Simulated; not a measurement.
# I_C in SiC (F-43m), charge +2, part 2 of 2

Aim: the structure, spin and electronic states of I_C in SiC (F-43m) with charge +2. The model is a cell of 54 host atoms with 1 C taken out and 1 I put in.

Plane-wave PAW DFT, r2SCAN; relaxation and single points of a defect supercell at fixed charge in a uniform background.

So far: The structure; Relaxation, r2SCAN.

### Step 3. Single point on the relaxed structure

Level of this step: plane-wave PAW DFT, r2SCAN; single point of a charged defect supercell on the structure relaxed with r2SCAN; PAW set soft_1.

This run also reports how far each state near the gap is spread, and the spin density at the nuclei.

qp2_M1.point/input.yaml

```yaml
crystal:
  checkpoint: "../qp2_M1.relax.run"
  host: checkpoint
total_charge: 2
basis:
  ecutwfc: 500
  xc_grid: 2
hamiltonian:
  xc: r2scan
  pseudopotentials: { kind: paw, paw: { folder: soft_1 } }
kpoints:
  mp_grid: { grid: [2, 2, 2], shift: [0.5, 0.5, 0.5] }
magnetization:
  spin_polarized: true
  initial_magnetization: 1
  spin_locking: { lock_magnetization: hard }
scf:
  occupations: { method: fixed }
  max_iter: 80
output:
  forces: true
  eigenvalues: true
  charged_corrections:
    epsilon: 7.06
    static_epsilon: 10.43
    defect_position: [0.416667, 0.416667, 0.416667]
  eigenstates: { localisation: true }
  populations: true
  efg: {}
  band_densities: [{ bands: [v1, v1] }, { bands: [c1, c1] }]
  write_density: true
  write_potential: true
  volumetric_format: npy
checkpoint:
  read: "../qp2_M1.relax.run"
  write: "../qp2_M1.point.run"
  compress: false
  write_wavefunctions: false
  write_every: 100000
```

Command:

```bash
> dft run input.yaml --threads 4 --pin off --max-ram 7536MiB --backend cpu --events-out ev --progress --plain --runs-dir out
```

Numbers of over 12 decimals in the logs are rounded to 6 here.

The program printed:

```text
[...]
Warning: at least one further symmetry operation maps every atom of the structure, as the run holds it, onto an atom to within 2.03e-5 (fractional), and is not used: no operation is sought that the atoms, as the run holds them, miss by more than 2.00e-5, [...]
[...]
crystal.checkpoint: the structure is that of <dir>, a `relax` run, at its step 8: its result, under r2scan at a charge of 2 e; 54 atoms read, 0 with a starting moment; crystal.structure_sha256 for this input is
I: output.efg is read without spin–orbit coupling, which moves field gradients at and beside such atoms by some per cent and up to a factor of two; PAW files take it under magnetization.noncollinear and magnetization.spin_orbit
[...]
Crystal: 54 atoms, lattice volume = 558.142 Å³
Basis set: ecut = 500 eV, 14163 PW (Γ), exchange–correlation on 144×144×144 points (8 copies of the dense FFT grid, shifted against one another)
Bands: 168, of which v1, the nominal top of the filled ones, is band 114 counted from 1 (113 counted from 0)
Symmetry: 1 space group operations
[...]
k-points: 4 of 8 (time reversal used)
[...]
Stability of the state it starts from, as read at its close in the collinear treatment: not read, because the mixer in use, unlike msr1, does not test its closes by its own steps (another_mixer); its run was given moments
Starting moments: Σ|m| = 1 μB on 54 of 54 sites; this step starts from the density that it was given
[...]
SCF iter   1: F=—  HF=-31355.929592 eV  |F-HF|=—  |Δ(HF+E_count)|=         —  Δρ=1.37e-6 (↑1.37e-6 ↓1.37e-6)  dr2=3.97e-8  dr2_τ=1.28e-10  dr2_m=5.92e-12  M=1.000 μB ∫|m|=1.094 μB  β_m=1.20  ethr=5.53e-11  ⟨swp⟩=3.0  Hψ=3172  notcnv=0
[...]
SCF iter   2: F=-31355.929592 eV  HF=-31355.929592 eV  |F-HF|=2.59e-9  |Δ(HF+E_count)|=   2.72e-9  Δρ=1.04e-6 (↑1.03e-6 ↓1.04e-6)  dr2=2.10e-8  dr2_τ=7.44e-11  dr2_m=4.14e-12  M=1.000 μB ∫|m|=1.094 μB  ethr=1.75e-11  ⟨swp⟩=7.6  Hψ=6503  notcnv=0
SCF 1 converged in 2 iterations: F = -31355.929592 eV  dr2 = 2.10e-8
[...]
this state was not tested for a lower state beside it, because the mixer in use, unlike msr1, does not test its closes by its own steps (another_mixer; see scf.mixing.algorithm and scf.lower_state_search)
SCF converged after 2 iterations
Magnetization: 1.0000 μB (114.0000 up, 113.0000 down)
Absolute magnetization: 1.0967 μB (∫|ρ↑−ρ↓|, with the PAW one-centre terms)
[...]
Per-site moments (μB) at R_I (Å): [(0.00218472, 0.776595), (0.00659448, 0.779005), (0.00430637, 0.768143), [... 51 left out ...]
Free energy (F): -31355.929592 eV
[...]
Internal energy: -31355.929592 eV  (E = F + TS)
E sigma→0 (E₀):  -31355.929592 eV
Fermi energy:    11.625994 (↑ 11.625994, ↓ 9.853768) eV
[...]
--- Forces (eV/Å), atoms counted from 1 ---
  atom   1  Si    -0.00220642     0.00062384    -0.00036992
  atom   2  C      0.00138949     0.00150231     0.00109188
  [... 13 atoms left out ...]
  atom  16  C     -0.00025703    -0.00239749     0.00271563
  [... 10 atoms left out ...]
  atom  27  Si    -0.00154667    -0.00398146    -0.00158172
  atom  28  I      0.00130210    -0.00089600    -0.00108351
  atom  29  Si     0.00028706    -0.00276737     0.00606252
  [... 2 atoms left out ...]
  atom  32  C      0.00276658    -0.00227928    -0.00055307
  atom  33  Si     0.00079556     0.00247405     0.00069264
  atom  34  C     -0.00139120    -0.00174620    -0.00134463
  [... 9 atoms left out ...]
  atom  44  C     -0.00242456     0.00196672     0.00053989
  atom  45  Si     0.00491928    -0.00128895     0.00070520
  atom  46  C     -0.00134235    -0.00016209    -0.00018200
  [... 8 atoms left out ...]
  max |Σ_I F_I| component: 2.25e-3 eV/Å
--- PAW observables at the nuclei: V_zz in 10²¹ V/m², potentials from the cell's mean, atoms counted from 1 ---
  [... 30 lines on atoms farther from the defect left out ...]
  atom  16  C  V_zz =    +0.890021   η = 0.4520   by run symmetry: allowed
            electrostatic potential = -419.177261 V   contact ρ = 865.609827 e/Å³   contact ρ_s (e/Å³): all electrons +0.094374, valence +0.085586
  [... 20 lines on atoms farther from the defect left out ...]
  atom  27  Si V_zz =    +8.458490   η = 0.0002   by run symmetry: allowed
[...]
atom  28  I  V_zz =    -1.182729   η = 0.0205   by run symmetry: allowed
[...]
atom  29  Si V_zz =    +9.228556   η = 0.0017   by run symmetry: allowed
[...]
atom  32  C  V_zz =    +0.890064   η = 0.4525   by run symmetry: allowed
[...]
atom  33  Si V_zz =    +9.226362   η = 0.0018   by run symmetry: allowed
[...]
atom  34  C  V_zz =    +0.861454   η = 0.2686   by run symmetry: allowed
[...]
atom  44  C  V_zz =    +0.890450   η = 0.4533   by run symmetry: allowed
[...]
atom  45  Si V_zz =    +9.226755   η = 0.0017   by run symmetry: allowed
[...]
atom  46  C  V_zz =    +0.861941   η = 0.2693   by run symmetry: allowed
[...]
--- Charged-cell corrections in eV (Makov–Payne, q = +2.000 e, ε = 7.060 of the electrons, 10.430 with the ions) ---
[...]
E_corr1          = +1.430985  (monopole, q²α_M/2εL)
  F Makov-Payne    = n/a  (the rows are of the electrons' constant alone; dft place-levels tells what screens the charge)
[...]
--- Band table (eV; the first three rows and the last of 8) ---
[...]
[... further k-points left out ...]
--- Löwdin populations: 54 sites ---
  site symbol       q [e]    m [muB]
     0     Si      2.9256     0.0113
     1      C      4.9584     0.0128
  [... 13 atoms left out ...]
    15      C      4.9620     0.0017
  [... 10 atoms left out ...]
    26     Si      3.0756     0.1242
    27      I     16.1149     0.0158
    28     Si      3.0556     0.0615
  [... 2 atoms left out ...]
    31      C      4.9620     0.0017
    32     Si      3.0557     0.0613
    33      C      4.9642     0.0119
  [... 9 atoms left out ...]
    43      C      4.9621     0.0017
    44     Si      3.0556     0.0615
    45      C      4.9643     0.0119
  [... 8 atoms left out ...]
  spilling = 0.010620 (of n_electrons = 227.000000)
--- Band densities, each state counted as filled ---
  window                                       electrons  max residual (eV)  cut levels
  bands: [v1, v1]                    1.000000 + 1.000000             2.5e-5           0
  bands: [c1, c1]                    1.000000 + 1.000000             2.6e-5           2
```

The job ended after 61 s (4 threads of Arm Neoverse V1, shared host; peak memory 2.8 GiB).

States next to the filling edge at the first k-point, on the run's own zero (eigenstates.tsv). The participation number counts the atoms that a state is spread over, of 54; bands count from 0.

| spin | band | energy (eV) | occupation | participation | largest share on | share |
| --- | --- | --- | --- | --- | --- | --- |
| down | 107 | 9.143 | 1.00 | 34.4 | C18 | 0.06 |
| down | 108 | 9.207 | 1.00 | 39.5 | C2 | 0.05 |
| down | 109 | 9.363 | 1.00 | 36.5 | C48 | 0.05 |
| down | 110 | 9.363 | 1.00 | 36.5 | C12 | 0.06 |
| down | 111 | 9.854 | 1.00 | 40.2 | C8 | 0.04 |
| down | 112 | 9.854 | 1.00 | 40.2 | C42 | 0.04 |
| down | 113 | 12.090 | 0.00 | 33.0 | Si27 | 0.08 |
| down | 114 | 12.425 | 0.00 | 31.7 | Si29 | 0.09 |
| down | 115 | 12.426 | 0.00 | 31.7 | Si33 | 0.10 |
| down | 116 | 13.115 | 0.00 | 28.9 | Si27 | 0.11 |
| down | 117 | 13.365 | 0.00 | 40.7 | I28 | 0.05 |
| up | 108 | 9.186 | 1.00 | 39.6 | C2 | 0.05 |
| up | 109 | 9.354 | 1.00 | 36.4 | C48 | 0.05 |
| up | 110 | 9.355 | 1.00 | 36.4 | C12 | 0.06 |
| up | 111 | 9.843 | 1.00 | 40.3 | C8 | 0.04 |
| up | 112 | 9.843 | 1.00 | 40.3 | C42 | 0.04 |
| up | 113 | 11.626 | 1.00 | 25.5 | Si27 | 0.13 |
| up | 114 | 12.223 | 0.00 | 29.0 | Si29 | 0.09 |
| up | 115 | 12.223 | 0.00 | 29.0 | Si33 | 0.11 |
| up | 116 | 12.682 | 0.00 | 26.6 | Si27 | 0.11 |
| up | 117 | 13.291 | 0.00 | 41.2 | I28 | 0.05 |
| up | 118 | 13.291 | 0.00 | 41.2 | I28 | 0.05 |

Under r2SCAN at the first k-point of a 2×2×2 shifted mesh, the highest filled state is spin up, spread over 26 of 54 atoms, and the lowest empty one, 0.46 eV above it, is spin down, spread over 33 of 54 atoms.

Löwdin populations of the atoms near the centre, and their excess over far atoms of the same element, which can also hold differences between inequivalent host sites (the log counts sites from 0):

| atom | distance from the centre (Å) | electrons | excess |
| --- | --- | --- | --- |
| I28 | 0.03 | 16.115 | - |
| Si33 | 2.36 | 3.056 | 0.124 |
| Si45 | 2.37 | 3.056 | 0.124 |
| Si29 | 2.37 | 3.056 | 0.124 |
| Si27 | 2.43 | 3.076 | 0.144 |
| C32 | 3.11 | 4.962 | 0.005 |
| C16 | 3.12 | 4.962 | 0.005 |
| C34 | 3.12 | 4.964 | 0.007 |

The atoms' spheres hold 0.20 of the 1 μB, none over 0.03 μB.

Isotropic hyperfine couplings from the contact spin densities (Fermi contact term with core polarisation, no dipolar part), the largest:

| atom | isotope | distance from the centre (Å) | contact spin density (e/Å³) | A (MHz) |
| --- | --- | --- | --- | --- |
| I28 | 127I | 0.03 | 4.78 | 637.7 |
| Si27 | 29Si | 2.43 | 0.423 | -55.7 |
| C26 | 13C | 3.12 | 0.174 | 28.9 |
| C10 | 13C | 3.13 | 0.174 | 28.9 |
| C22 | 13C | 3.13 | 0.174 | 28.9 |
| C46 | 13C | 3.12 | 0.171 | 28.4 |
| C30 | 13C | 3.12 | 0.170 | 28.4 |
| C34 | 13C | 3.12 | 0.170 | 28.4 |
| C2 | 13C | 5.33 | 0.138 | 23.1 |
| Si29 | 29Si | 2.37 | 0.169 | -22.2 |

Spin density in the ac plane at fractional y = 0.417, through the centre, with atoms of C and I within 0.45 Å of it.

Ten even steps from '_' (-0.35 × 1e-2 e/Å³) to '@' (1.17 × 1e-2 e/Å³), each cell a mean:
```
**++--..::--++====------::..--++**++--::..::::--==++
==--::::::::------::::::::::::--==--::::::::::::--==
--::::::::--::::::----::::::::::::::::::::::::::::::
--::..::::----::::==**==::::::::::::..::::::::::::::
----::..::::::::::++@@%%==::::::::::::::----::::::::
....::......::....::====--::::::::::::::----::::::..
..____::::::::::::::::..__..::::::::::::::::::::::::
--::..::--========----......--==--::::::::::::::--==
++--::::::--======----::::::--++++==::::::::::--==**
**==--::::::--------::::::::--==++==--::::::::::==++
====--::::::::::::::::::::::----==--::::::::::::::--
......::::::::::--::::--::::::::::::....::::::::::..
..____..::::::::==--::----::::::::..__..==--::::::::
++==--------::::----____----::::::::..::####--::::--
**%%##**++====::::--....::::::::----::::**@@++::::--
======----==++==--::--====--::::====--::--==--::----
--::........--++==--::------::--====--......::::--==
==::....::::::--====--::::::::--====--::::::::::--++
++--..::--==--..--====::::::::--====--..::----::--==
==++::..::==--....==++--::::::::------....::--::::::
::++++::..::::....==**--::::::::::::::::....::::....
--==++**--........++##::__..::--::..__..::::..::::::
****==++**--::..::++@@--__..--====::____----::::--++
##**--::==++++==--==**==....==****==::..::------==**
```
Columns run along a (9.2 Å), rows up along c (9.2 Å). Atoms in or near the plane, at fractional coordinates: C at (0.08, 0.08), C at (0.08, 0.42), C at (0.08, 0.75), C at (0.42, 0.08), I at (0.42, 0.42), C at (0.42, 0.75), C at (0.75, 0.08), C at (0.75, 0.42), C at (0.75, 0.75).

Valence density in the ac plane at fractional y = 0.417, through the centre, with atoms of C and I within 0.45 Å of it. It is the smooth field of the valence electrons, not physical close to the nuclei.

Ten steps, logarithmic in the rise over the least value, from '_' (0 e/Å³) to '@' (13 e/Å³), each cell a mean:
```
::::------::::::..::--------::::....::--------::::..
::::..........::::::::........::::::::::........::::
----::..____..::------::______..::----::..______..--
====--::..__..::--====--..______::--====::..____..--
++++++==::....::--++++++--::__..::==++++==::..__..--
==++++++==::::::--++++++++--::..::==++++++==--....--
==++++++==--::::--==++++++==--::::--==++++++==--::::
--========--::::::--========--::::::--========--::::
::::::::::::::::::::::::::::::::..::::------::::::..
::::..........::::::::..........::::::::........::::
----::..____..::------::______..::----::..______..::
====--::____..::==++++==::______::--====--..____..--
==++++--::__..--++%%@@%%++::..__::==++++==--..__..--
==++++++--::..::++%%@@@@%%==::..::--++++++==--::::--
==++++++==--::::--**@@@@%%**--::::--==++++++==--::--
--========--::::::==**####++--::::::--========--::::
::::--------::::::::--====----::::::::--------::::..
::::......::::::::::::::::::::..::::::::::......::::
----::..____..::----::..______..::::--::::..____..::
====--::____..::--====::..______::--====--..____..--
==++++==::....::--++++==--..____::==++++==--..__..--
==++++++==::..::--++++++==--::..::==++++++==--....--
==++++++++--::::--==++++++==--::::--==++++++==--::::
--========----::::--==++====--::::::--==++====--::::
```
Columns run along a (9.2 Å), rows up along c (9.2 Å). Atoms in or near the plane, at fractional coordinates: C at (0.08, 0.08), C at (0.08, 0.42), C at (0.08, 0.75), C at (0.42, 0.08), I at (0.42, 0.42), C at (0.42, 0.75), C at (0.75, 0.08), C at (0.75, 0.42), C at (0.75, 0.75).

Electrostatic potential energy in the ac plane at fractional y = 0.417, through the centre, with atoms of C and I within 0.45 Å of it. With pseudopotentials it is smooth inside the atoms' cores, unlike the true potential.

Ten even steps from '0' (-44 eV) to '9' (13 eV), each cell a mean:
```
47999974358999864468999853
57899987557999986568999975
78999999878999998888999998
77899999877899999878999999
52379999841489999732699999
50027878840048999720169999
74116866773027877861048877
78668876688668854677568755
57999987789999864468999853
57999998889999986568999975
78999998777899998888999998
77899997423589999877999999
52379997335347999732599999
50038998448734899830069999
73027998635743789862048877
67657888863322688777568755
47899876787545787667899853
57899876789988998766899975
78999987789999999877899998
87899999888999999988899999
62379999853589999743699999
60028999840048999820169999
84016877872027877851048877
68657864577557864687468754
```
Columns run along a (9.2 Å; values clipped at the 3rd and 97th percentile), rows up along c (9.2 Å). Atoms in or near the plane, at fractional coordinates: C at (0.08, 0.08), C at (0.08, 0.42), C at (0.08, 0.75), C at (0.42, 0.08), I at (0.42, 0.42), C at (0.42, 0.75), C at (0.75, 0.08), C at (0.75, 0.42), C at (0.75, 0.75).

From the caveats of place-levels on the r2SCAN run of this state at a 2×2×2 shifted mesh, each cut to its opening words:

- charge +2 (1 μB): it parts from the run at its places by a charge that spreads by about 2 Å along one vector (1.3 Å or more is wide), by its potential at epsilon 7.06, taken for [...]
- charge +2 (1 μB): its alignment with the host at atomic sites is doubtful: the mean over the far sites moves by -0.1382 eV from their farther parts to their nearer, more than [...]
- charge +2 (1 μB): flagged: stability check not made

### Step 4. Summary of results

| Quantity | Value |
| --- | --- |
| charge | +2 |
| total moment | 1.00 μB, locked in the input |
| energy gained in the first finished relaxation of this state as set up | 21.28 eV, from the randomly displaced start |
| largest displacement from the ideal sites | 0.54 Å |
| neighbours of I28 | Si 2.38, Si 2.38, Si 2.38, Si 2.40, C 3.10, C 3.10, C 3.10, C 3.12, C 3.12, C 3.12, C 3.12, C 3.12, C 3.12, C 3.15 Å |
| move of I28 off its site | 0.03 Å |
| highest filled state at the first k-point | spin up, spread over 26 of 54 atoms |
| lowest empty state at the first k-point | 0.46 eV above it, spin down, spread over 33 of 54 atoms |

**Reading.** At charge +2 the cell relaxes by 21.28 eV from its start (a figure that depends in part on that start) in its first finished relaxation; after the last one (r2SCAN) atoms stand up to 0.54 Å from the ideal sites; at the first k-point the highest filled state is spread over 26 of 54 atoms and the lowest empty one lies 0.46 eV above it. place-levels (r2SCAN) holds charge +2 at 1 μB, and puts (+2/+1) at 1.16 eV above the valence top, with a gap of 1.71 eV. The energy fell by 21.281 eV from the randomly displaced start; against the sites as typed, Si27 ends farthest off, by 0.54 Å, once the mean shift is taken out. Against a neutral run at the same places, place-levels reads the difference in charge as wide (2.00 Å where it is widest against the cell, wide from 1.31 Å); the carrier so read can be that of either run. Under r2SCAN the spin or a carrier reads as spread out; as far as it is, those hyperfine couplings shrink as the cell grows and aren't those of a centre alone. Keep in mind: r2SCAN makes the gap too small and tends to spread out bound carriers; spin–orbit coupling, which can matter with heavy atoms, is left out.

[Logs are printed without paths, hosts, clocks, repeated set-up lines and the standing remarks that a program may print on its own settings, such as how far it seeks lower states.]

[Hosts, paths, dates, database ids (printed as entryN), source tags and the programs' standing remarks are cut or masked in the printed files.]

[A defect's name tells the site on which it was built; relaxed atoms can leave that site.]

[For some hosts the program warned that the k-mesh of the response run may be too coarse for force constants and the static dielectric constant; such warnings are not shown here.]
